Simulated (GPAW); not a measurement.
Two runs for the Ag L₃ edge of atom 2 in AgI (F-43m). Run A: GPAW, revPBE, full core hole (charged cell), 8-atom cell with 6.5 Å between holes, 3×3×3 k points, dipole transitions, Gaussian full width 2.4 eV up to 4 eV, rising linearly to 3.5 eV at 25 eV. Run B differs in one choice.

Energy from the lowest empty level; intensity scaled to a mean of 1 over the first 20 eV:

| E (eV) | A | B |
| --- | --- | --- |
| -2.00 | 0.00 | 0.00 |
| -1.25 | 0.01 | 0.00 |
| -0.50 | 0.04 | 0.02 |
| 0.25 | 0.12 | 0.08 |
| 1.00 | 0.25 | 0.21 |
| 1.75 | 0.38 | 0.37 |
| 2.50 | 0.51 | 0.47 |
| 3.25 | 0.60 | 0.51 |
| 4.00 | 0.66 | 0.56 |
| 4.75 | 0.70 | 0.63 |
| 5.50 | 0.76 | 0.67 |
| 6.25 | 0.84 | 0.72 |
| 7.00 | 0.92 | 0.84 |
| 7.75 | 0.99 | 1.01 |
| 8.50 | 1.06 | 1.11 |
| 9.25 | 1.12 | 1.11 |
| 10.00 | 1.17 | 1.06 |
| 10.75 | 1.18 | 1.05 |
| 11.50 | 1.14 | 1.14 |
| 12.25 | 1.11 | 1.26 |
| 13.00 | 1.12 | 1.30 |
| 13.75 | 1.17 | 1.26 |
| 14.50 | 1.25 | 1.20 |
| 15.25 | 1.31 | 1.19 |
| 16.00 | 1.35 | 1.29 |
| 16.75 | 1.40 | 1.49 |
| 17.50 | 1.44 | 1.65 |
| 18.25 | 1.44 | 1.67 |
| 19.00 | 1.43 | 1.56 |
| 19.75 | 1.46 | 1.44 |
| 20.50 | 1.52 | 1.39 |
| 21.25 | 1.55 | 1.47 |
| 22.00 | 1.52 | 1.59 |
| 22.75 | 1.42 | 1.65 |
| 23.50 | 1.30 | 1.57 |
| 24.25 | 1.22 | 1.40 |
| 25.00 | 1.21 | 1.26 |
| 25.75 | 1.26 | 1.22 |
| 26.50 | 1.33 | 1.31 |
| 27.25 | 1.35 | 1.43 |
| 28.00 | 1.31 | 1.53 |
| 28.75 | 1.25 | 1.53 |
| 29.50 | 1.22 | 1.45 |
| 30.25 | 1.22 | 1.32 |
| 31.00 | 1.24 | 1.21 |
| 31.75 | 1.27 | 1.19 |

The database entry behind the starting cell differs from later determinations by our own check (about 0.3 % short), so it need not match the best structure at ambient conditions.

Q: What was changed?
a) the broadening
b) the plane-wave cutoff
c) the volume of the cell
d) the size of the supercell

(d): run B changes the supercell atoms from 8 to 2, and the k mesh follows the cell. Against the first run the r.m.s. difference is 11 %. Another feature, at 18.0 eV (1.68), becomes the highest below 24 eV; the one at 21.2 eV is gone. Other settings could leave a like mark; this is the one that was changed.

Wall times of the underlying runs (GPAW, revPBE, AgI, cutoff 430 eV), all on 4 MPI ranks of Intel Xeon 6975P-C (Granite Rapids), shared host:

| run | atoms | k-mesh | spectrum's k-mesh | empty bands | core hole | wall time |
| --- | --- | --- | --- | --- | --- | --- |
| SCF | 2 | 7×7×7 | – | – | – | 5.7 s |
| core-level spectrum | 8 | 3×3×3 | 3×3×3 | 164 | FCH | 19 s |
| core-level spectrum | 2 | 5×5×5 | 5×5×5 | 44 | FCH | 7 s |

[Hosts, paths, dates, database ids (printed as entryN), source tags and the programs' standing remarks are cut or masked in the printed files.]

[Lists of maxima count a maximum above −3 eV only where it reaches 4 % of the highest in the window and stands out from its surroundings by 2 % of it (1.5 % where it reaches 55 %); shoulders and weaker maxima are passed over, and of the rest the first, up to two pre-edge ones and the few strongest are named.]
